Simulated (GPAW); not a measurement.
## Quasiparticle gap of CsPbF3 (Pm-3m) in GPAW

Aim: the G0W0 gap of CsPbF3 (Pm-3m) on LDA, step by step.

Calculated with GPAW 26.7.0; LDA and many-body steps on it, plane waves.

## 1. Set-up

Symmetry: Pm-3m, No. 221, cubic system. The conventional cell has a = 4.775 Å, b = 4.775 Å, c = 4.775 Å, α = 90.00°, β = 90.00°, γ = 90.00°. Nearest to Cs lie 12 F at 3.38 Å. Pb has 6 F at 2.39 Å nearest. F has 2 Pb at 2.39 Å and 4 Cs at 3.38 Å nearest. Farther neighbours and most contacts between anions are not listed.

Structure file:

```
Cs Pb F
1.0
     4.77480    0.00000    0.00000
     0.00000    4.77480    0.00000
     0.00000    0.00000    4.77480
Cs Pb F
1 1 3
Direct
  0.50000 0.50000 0.50000
  0.00000 0.00000 0.00000
  0.50000 0.00000 0.00000
  0.00000 0.50000 0.00000
  0.00000 0.00000 0.50000
```

The cell and positions come from the Crystallography Open Database and are kept as given unless a step says otherwise. Spin-orbit coupling is left out unless a step names it.

## 2. Ground state

This step: GPAW 26.7.0; DFT, LDA, plane waves, PAW.

The ground-state density comes first.

Contents of run.py:

```python
import json
import numpy as np
from gpaw.mpi import world
from ase import Atoms
from gpaw import GPAW, PW, FermiDirac

atoms = Atoms(['Cs', 'Pb', 'F', 'F', 'F'],
    cell=[[4.7748000000, 0.0000000000, 0.0000000000],
      [0.0000000000, 4.7748000000, 0.0000000000],
      [0.0000000000, 0.0000000000, 4.7748000000]],
    scaled_positions=[[0.5000000000, 0.5000000000, 0.5000000000],
      [0.0000000000, 0.0000000000, 0.0000000000],
      [0.5000000000, 0.0000000000, 0.0000000000],
      [0.0000000000, 0.5000000000, 0.0000000000],
      [0.0000000000, 0.0000000000, 0.5000000000]],
    pbc=(True, True, True))
calc = GPAW(mode=PW(600),
    xc='LDA',
    kpts={'size': (6, 6, 6), 'gamma': True},
    occupations=FermiDirac(0.001),
    nbands=-8,
    convergence={'density': 1e-6, 'bands': -3},
    maxiter=100,
    txt='gs.txt')
atoms.calc = calc
res = {'energy': atoms.get_potential_energy()}
kpts = calc.get_ibz_k_points()
res['kpts'] = kpts
res['eigenvalues'] = [calc.get_eigenvalues(kpt=k) for k in range(len(kpts))]
res['n_electrons'] = calc.get_number_of_electrons()
calc.write('gs.gpw')

if world.rank == 0:
    with open('result.json', 'w') as f:
        json.dump(res, f, default=lambda x: x.tolist())
```

Run with:

```bash
$ mpirun -n 4 gpaw python run.py
```

Numbers of over 12 decimals in the logs are rounded to 6 here.

The log of the run:

```text
__  _  _
 | _ |_)|_||  |
 |__||  | ||/\| - 26.7.0

Input parameters:
  mode=PW(ecut=600.0),
  convergence={'density': 1e-06, 'bands': -3},
  kpts=MonkhorstPack(size=(6, 6, 6), gamma=True),
  maxiter=100,
  nbands=-8,
  occupations=Occupations(name='fermi-dirac', width=0.001, fixmagmom=False),
  xc=XC(name='LDA')
  [... matrices ...]
Diagonalizing LCAO Hamiltonian
Converting LCAO to pw mode
    .-----------.
   /|           |
  / |           |
 *  |           |
 |  |           |
 |  |    Cs     |
 F  .-----------.
 | F           /
 |/           /
 Pb----F-----*

Atoms  # Å, Bohr magnetons
|   | symbol |        x |        y |        z |    initial magnetic moments |
| 0 |     Cs | 2.387400 | 2.387400 | 2.387400 | ( 0.0000,  0.0000,  0.0000) |
| 1 |     Pb | 0.000000 | 0.000000 | 0.000000 | ( 0.0000,  0.0000,  0.0000) |
| 2 |      F | 2.387400 | 0.000000 | 0.000000 | ( 0.0000,  0.0000,  0.0000) |
| 3 |      F | 0.000000 | 2.387400 | 0.000000 | ( 0.0000,  0.0000,  0.0000) |
| 4 |      F | 0.000000 | 0.000000 | 2.387400 | ( 0.0000,  0.0000,  0.0000) |

Unit cell  # Å
| periodic |        x |        y |        z |  lengths |    angles |
|      yes | 4.774800 | 0.000000 | 0.000000 | 4.774800 | 90.000000 |
|      yes | 0.000000 | 4.774800 | 0.000000 | 4.774800 | 90.000000 |
|      yes | 0.000000 | 0.000000 | 4.774800 | 4.774800 | 90.000000 |

Number of symmetries: 48
Symmetry operations  # r_c * U_cc + t_c -> r_c
|    | kind |            matrix            |
|  0 |  E   |  1, 0, 0,  0, 1, 0,  0, 0, 1 |
|  1 |  σ   |  1, 0, 0,  0, 1, 0,  0, 0,-1 |
|  2 |  σ   |  1, 0, 0,  0, 0, 1,  0, 1, 0 |
|  3 |  C4  |  1, 0, 0,  0, 0, 1,  0,-1, 0 |
|  4 |  C4  |  1, 0, 0,  0, 0,-1,  0, 1, 0 |
|  5 |  σ   |  1, 0, 0,  0, 0,-1,  0,-1, 0 |
|  6 |  σ   |  1, 0, 0,  0,-1, 0,  0, 0, 1 |
|  7 |  C2  |  1, 0, 0,  0,-1, 0,  0, 0,-1 |
|  8 |  σ   |  0, 1, 0,  1, 0, 0,  0, 0, 1 |
|  9 |  C2  |  0, 1, 0,  1, 0, 0,  0, 0,-1 |
| 10 |  C3  |  0, 1, 0,  0, 0, 1,  1, 0, 0 |
| 11 |  S6  |  0, 1, 0,  0, 0, 1, -1, 0, 0 |
| 12 |  S6  |  0, 1, 0,  0, 0,-1,  1, 0, 0 |
| 13 |  C3  |  0, 1, 0,  0, 0,-1, -1, 0, 0 |
| 14 |  C4  |  0, 1, 0, -1, 0, 0,  0, 0, 1 |
| 15 |  S4  |  0, 1, 0, -1, 0, 0,  0, 0,-1 |
| 16 |  C3  |  0, 0, 1,  1, 0, 0,  0, 1, 0 |
| 17 |  S6  |  0, 0, 1,  1, 0, 0,  0,-1, 0 |
| 18 |  σ   |  0, 0, 1,  0, 1, 0,  1, 0, 0 |
| 19 |  C4  |  0, 0, 1,  0, 1, 0, -1, 0, 0 |
| 20 |  C2  |  0, 0, 1,  0,-1, 0,  1, 0, 0 |
| 21 |  S4  |  0, 0, 1,  0,-1, 0, -1, 0, 0 |
| 22 |  S6  |  0, 0, 1, -1, 0, 0,  0, 1, 0 |
| 23 |  C3  |  0, 0, 1, -1, 0, 0,  0,-1, 0 |
| 24 |  S6  |  0, 0,-1,  1, 0, 0,  0, 1, 0 |
| 25 |  C3  |  0, 0,-1,  1, 0, 0,  0,-1, 0 |
| 26 |  C4  |  0, 0,-1,  0, 1, 0,  1, 0, 0 |
| 27 |  σ   |  0, 0,-1,  0, 1, 0, -1, 0, 0 |
| 28 |  S4  |  0, 0,-1,  0,-1, 0,  1, 0, 0 |
| 29 |  C2  |  0, 0,-1,  0,-1, 0, -1, 0, 0 |
| 30 |  C3  |  0, 0,-1, -1, 0, 0,  0, 1, 0 |
| 31 |  S6  |  0, 0,-1, -1, 0, 0,  0,-1, 0 |
| 32 |  C4  |  0,-1, 0,  1, 0, 0,  0, 0, 1 |
| 33 |  S4  |  0,-1, 0,  1, 0, 0,  0, 0,-1 |
| 34 |  S6  |  0,-1, 0,  0, 0, 1,  1, 0, 0 |
| 35 |  C3  |  0,-1, 0,  0, 0, 1, -1, 0, 0 |
| 36 |  C3  |  0,-1, 0,  0, 0,-1,  1, 0, 0 |
| 37 |  S6  |  0,-1, 0,  0, 0,-1, -1, 0, 0 |
| 38 |  σ   |  0,-1, 0, -1, 0, 0,  0, 0, 1 |
| 39 |  C2  |  0,-1, 0, -1, 0, 0,  0, 0,-1 |
| 40 |  σ   | -1, 0, 0,  0, 1, 0,  0, 0, 1 |
| 41 |  C2  | -1, 0, 0,  0, 1, 0,  0, 0,-1 |
| 42 |  C2  | -1, 0, 0,  0, 0, 1,  0, 1, 0 |
| 43 |  S4  | -1, 0, 0,  0, 0, 1,  0,-1, 0 |
| 44 |  S4  | -1, 0, 0,  0, 0,-1,  0, 1, 0 |
| 45 |  C2  | -1, 0, 0,  0, 0,-1,  0,-1, 0 |
| 46 |  C2  | -1, 0, 0,  0,-1, 0,  0, 0, 1 |
| 47 |  i   | -1, 0, 0,  0,-1, 0,  0, 0,-1 |

BZ-sampling:
  Number of BZ points: 216
  Number of IBZ points: 20

  Monkhorst-Pack size: [6, 6, 6]
  Monkhorst-Pack shift: [0.083333, 0.083333, 0.083333]

K-points  # in reciprocal-cell coordinates
|     |                                coordinates |     weight |
|   0 | (  0.00000000,   0.00000000,   0.00000000) | 0.00462963 |
|   1 | (  0.16666667,   0.00000000,   0.00000000) | 0.02777778 |
|   2 | (  0.16666667,   0.16666667,   0.00000000) | 0.05555556 |
|   3 | (  0.16666667,   0.16666667,   0.16666667) | 0.03703704 |
|   4 | (  0.33333333,   0.00000000,   0.00000000) | 0.02777778 |
|   5 | (  0.33333333,   0.16666667,   0.00000000) | 0.11111111 |
|   6 | (  0.33333333,   0.16666667,   0.16666667) | 0.11111111 |
|   7 | (  0.33333333,   0.33333333,   0.00000000) | 0.05555556 |
|   8 | (  0.33333333,   0.33333333,   0.16666667) | 0.11111111 |
|   9 | (  0.33333333,   0.33333333,   0.33333333) | 0.03703704 |
| ... |                                            |            |
|  19 | (  0.50000000,   0.50000000,   0.50000000) | 0.00462963 |

Plane wave coefficients: 3695
Cutoff: 600.0 eV

Spin-components: 1 (collinear spins)
Bands:           30
Projectors:      26
Spin-degeneracy: 2
Datatype:        complex128

  Storage: CPU
  Wave functions: 35_472_000 bytes (8_868_000 per core)
  Projectors: 35_472_000 bytes (8_868_000 per core)
  [... matrices ...]
Parallelization:
  kpt:    4
  domain: 1
  band:   1

Density:
  Valence electrons: 44.0
  Components: 1
  Grid points: [27 27 27]
  Charge: 0.0  # |e|

Potential:
  Grid points: [27 27 27]

species:
  Cs:
    name:    Caesium
    Z:       55.0
    valence: 9
    core:    46
    charge:  0.0  # [|e|]
    compensation charges:
      type: gauss
      rc: 0.33  # [Å]
      lmax: 2
    cutoffs:
      filter: 2.06  # [Å]
      core: 2.51  # [Å]
    projectors
    | kind |    occ | energy [eV] | rcut [Å] |
    |   5s |  2.000 |     -26.872 |    1.164 |
    |   6s |  1.000 |      -2.224 |    1.164 |
    |   5p |  6.000 |     -13.611 |    1.058 |
    |    p |        |      13.601 |    1.058 |
    |    d |        |       0.000 |    1.058 |

    Using partial waves for Cs as LCAO basis

  Pb:
    name:    Lead
    Z:       82.0
    valence: 14
    core:    68
    charge:  0.0  # [|e|]
    compensation charges:
      type: gauss
      rc: 0.38  # [Å]
      lmax: 2
    cutoffs:
      filter: 2.36  # [Å]
      core: 2.43  # [Å]
    projectors
    | kind |    occ | energy [eV] | rcut [Å] |
    |   6s |  2.000 |     -12.249 |    1.259 |
    |   6p |  2.000 |      -3.713 |    1.275 |
    |   5d | 10.000 |     -21.326 |    1.217 |
    |    s |        |      14.962 |    1.259 |
    |    p |        |      23.498 |    1.275 |
    |    d |        |       5.885 |    1.217 |

    Using partial waves for Pb as LCAO basis

  F:
    name:    Fluorine
    Z:       9.0
    valence: 7
    core:    2
    charge:  0.0  # [|e|]
    compensation charges:
      type: gauss
      rc: 0.20  # [Å]
      lmax: 2
    cutoffs:
      filter: 1.14  # [Å]
      core: 0.74  # [Å]
    projectors
    | kind |    occ | energy [eV] | rcut [Å] |
    |   2s |  2.000 |     -29.647 |    0.635 |
    |   2p |  5.000 |     -11.293 |    0.635 |
    |    s |        |      -2.435 |    0.635 |
    |    p |        |      15.918 |    0.635 |
    |    d |        |       0.000 |    0.635 |

    Using partial waves for F as LCAO basis

Reference energy: -786702.075273  # eV

eigensolver:
  PPCG
  Converge bands: -3
  niter=2

density mixing:
  MSR1-Mixer
  Pratt-step length: 0.05
  Maximum mixing coefficient: 0.75
  Old densities: 10
  SVD Regularization: 0.005
  Good broyden scale: 1.0
  Trust region scale: 1.0
  Backstep threshold: 4.0
  History deletion threshold: 6.0
  Fourier metric: weight=20.0, sigma=0.015

occupation numbers:
  Fermi-Dirac:
    width: 0.0010  # eV

poisson solver:
  ecut: 4800.0  # eV

xc functional:
  name: None

Initialization done in: 1.467 s

convergence criteria:
- Maximum integral of absolute [dens]ity change: 1e-06 electrons / valence electron
- Maximum [total energy] change in last 3 cyles: 0.0005 eV / valence electron
- Maximum integral of absolute [eigenst]ate change: 4e-08 eV^2 / valence electron
maximum number of iterations: 100

SCF iterations
|iter     |     time |      energy | eigst |  dens |
|iter:   1|  |  -26.711089 | +1.01 |       |
|iter:   2|  |  -26.207970 | +0.24 | -1.15 |
|iter:   3|  |  -24.800513 | -0.35 | -1.21 |
|iter:   4|  |  -24.758838 | -1.88 | -1.60 |
|iter:   5|  |  -24.744982 | -2.77 | -1.87 |
|iter:   6|  |  -24.745018c| -4.03 | -2.76 |
|iter:   7|  |  -24.745040c| -4.90 | -3.22 |
|iter:   8|  |  -24.745040c| -5.77 | -3.98 |
|iter:   9|  |  -24.745040c| -6.34 | -4.98 |
|iter:  10|  |  -24.745040c| -7.10 | -5.41 |
|iter:  11|  |  -24.745040c| -7.44c| -6.28c|

Converged in 11 steps
SCF loop duration: 10.341 s (0.940 s/step)
Energy contributions relative to reference atoms: (reference = -786702.075273)
  [... matrices ...]
Energy contributions:
  Kinetic:          35.124230
  Coulomb:         -35.354456
  Zero:              0.405508
  External:          0.000000
  Xc:              -24.920322
  Entropy:          -0.000000
  Spinorbit:         0.000000
  ----------------------------
  Free energy:     -24.745040
  Extrapolated:    -24.745040

dipole moment: (-48.727408, -48.727408, -48.727408)  # |e|*Ang

Fermi level: 4.801
Eigenvalues  # (at kpt = [0.000, 0.000, 0.000])
| band index |      eig [eV] | occ [0-2] |
|          0 |       -18.485 |     2.000 |
|        ... |               |           |
|         14 |        -1.545 |     2.000 |
|         15 |        -1.545 |     2.000 |
|         16 |         0.104 |     2.000 |
|         17 |         0.104 |     2.000 |
|         18 |         0.104 |     2.000 |
|         19 |         0.255 |     2.000 |
|         20 |         0.255 |     2.000 |
|         21 |         0.255 |     2.000 |
|         22 |         8.176 |     0.000 |
|         23 |         8.387 |     0.000 |
|         24 |         8.387 |     0.000 |
|         25 |        10.216 |     0.000 |
|         26 |        10.216 |     0.000 |
|         27 |        10.216 |     0.000 |
|         28 |        10.671 |     0.000 |
|         29 |        10.671 |     0.000 |

Gap: 2.393 eV
Transition (v -> c):
  (s=0, k=19, n=21, [0.50, 0.50, 0.50]) -> (s=0, k=19, n=22, [0.50, 0.50, 0.50])
No difference between direct/indirect transitions
# Writing to gs.gpw (mode='')
  [... matrices ...]
```

Run time: 13 s. Hardware: 4 MPI ranks of Arm Neoverse V1, shared host; peak memory 0.78 GiB; 54 s of CPU time.

This step gave:

| Item | Value |
| --- | --- |
| total energy | -24.75 eV |
| gap | 2.393 eV |
| k of the valence top | 0.5, 0.5, 0.5 |
| k of the conduction bottom | 0.5, 0.5, 0.5 |
| least direct gap | 2.393 eV |

The gap is direct, at (0.500, 0.500, 0.500).

## 3. Empty states on the mesh, 2×2×2 mesh, 376 bands

The sums over transitions need many empty states on a uniform mesh; this step solves for them.

Contents of run.py:

```python
import json
import numpy as np
from gpaw.mpi import world
from gpaw import GPAW

calc = GPAW('gs.gpw').fixed_density(kpts={'size': (2, 2, 2), 'gamma': True},
    parallel={'domain': 1, 'band': 1},
    txt='nscf.txt')
calc.diagonalize_full_hamiltonian(nbands=376)
calc.write('full.gpw', mode='all')
res = {}
kpts = calc.get_ibz_k_points()
res['kpts'] = kpts
res['eigenvalues'] = [calc.get_eigenvalues(kpt=k) for k in range(len(kpts))]
res['n_electrons'] = calc.get_number_of_electrons()

if world.rank == 0:
    with open('result.json', 'w') as f:
        json.dump(res, f, default=lambda x: x.tolist())
```

Run with:

```bash
$ mpirun -n 4 gpaw python run.py
```

The log of the run:

```text
Diagonalizing LCAO Hamiltonian
Converting LCAO to pw mode
convergence criteria:
- Maximum integral of absolute [eigenst]ate change: 4e-08 eV^2 / valence electron
maximum number of iterations: 100

SCF iterations
|iter     |     time |      energy | eigst |  dens |
|iter:   1|  |             | +1.19 |       |
|iter:   2|  |             | +0.71 |       |
|iter:   3|  |             | -0.47 |       |
[...]
|iter:  17|  |             | -7.17 |       |
|iter:  18|  |             | -7.26 |       |
|iter:  19|  |             | -7.46c|       |
SCF steps: 19
  __  _  _
 | _ |_)|_||  |
 |__||  | ||/\| - 26.7.0

Input parameters:
  mode=PW(ecut=600.0),
  convergence={'density': 1e-06, 'bands': -3},
  gpts=array([27, 27, 27]),
  kpts=MonkhorstPack(size=(2, 2, 2), gamma=True),
  maxiter=100,
  nbands=30,
  occupations=Occupations(name='fermi-dirac', width=0.001, fixmagmom=False),
  parallel={'domain': 1, 'band': 1},
  xc=XC(name='LDA')
Matrix size: 3695x3695
# Writing to full.gpw (mode='all')
  [... matrices ...]

timing:  # [seconds]
  Total: 48.670  # ━━━━━━━━━━━━━━━━━━━━━━━━━━━━━━━━━━━━━━━━━━━━━━━━━━━━━━━━━━
```

The job ended after 55 s (4 MPI ranks; peak memory 4.1 GiB; 3.7 min of CPU time).

Numbers from this step:

- gap: 2.393 eV
- k of the valence top: 0.5, 0.5, 0.5
- k of the conduction bottom: 0.5, 0.5, 0.5
- least direct gap: 2.393 eV
- k points computed: 4
- lowest point of the top converged band, above the valence top: 117.6330 eV

On this mesh the gap is 2.393 eV.

(Part 1 of 2 ends here.)

[Paths, hosts, dates, memory and timing lines, banners, echoed tables and standing remarks are left out of the program output.]

[Logs are printed without paths, hosts, clocks, repeated set-up lines and the standing remarks that a program may print on its own settings, such as how far it seeks lower states.]

[Runs of the session that timed out or met a known fault of the program may be left out.]

[Hosts, paths, dates, database ids (printed as entryN), source tags and the programs' standing remarks are cut or masked in the printed files.]
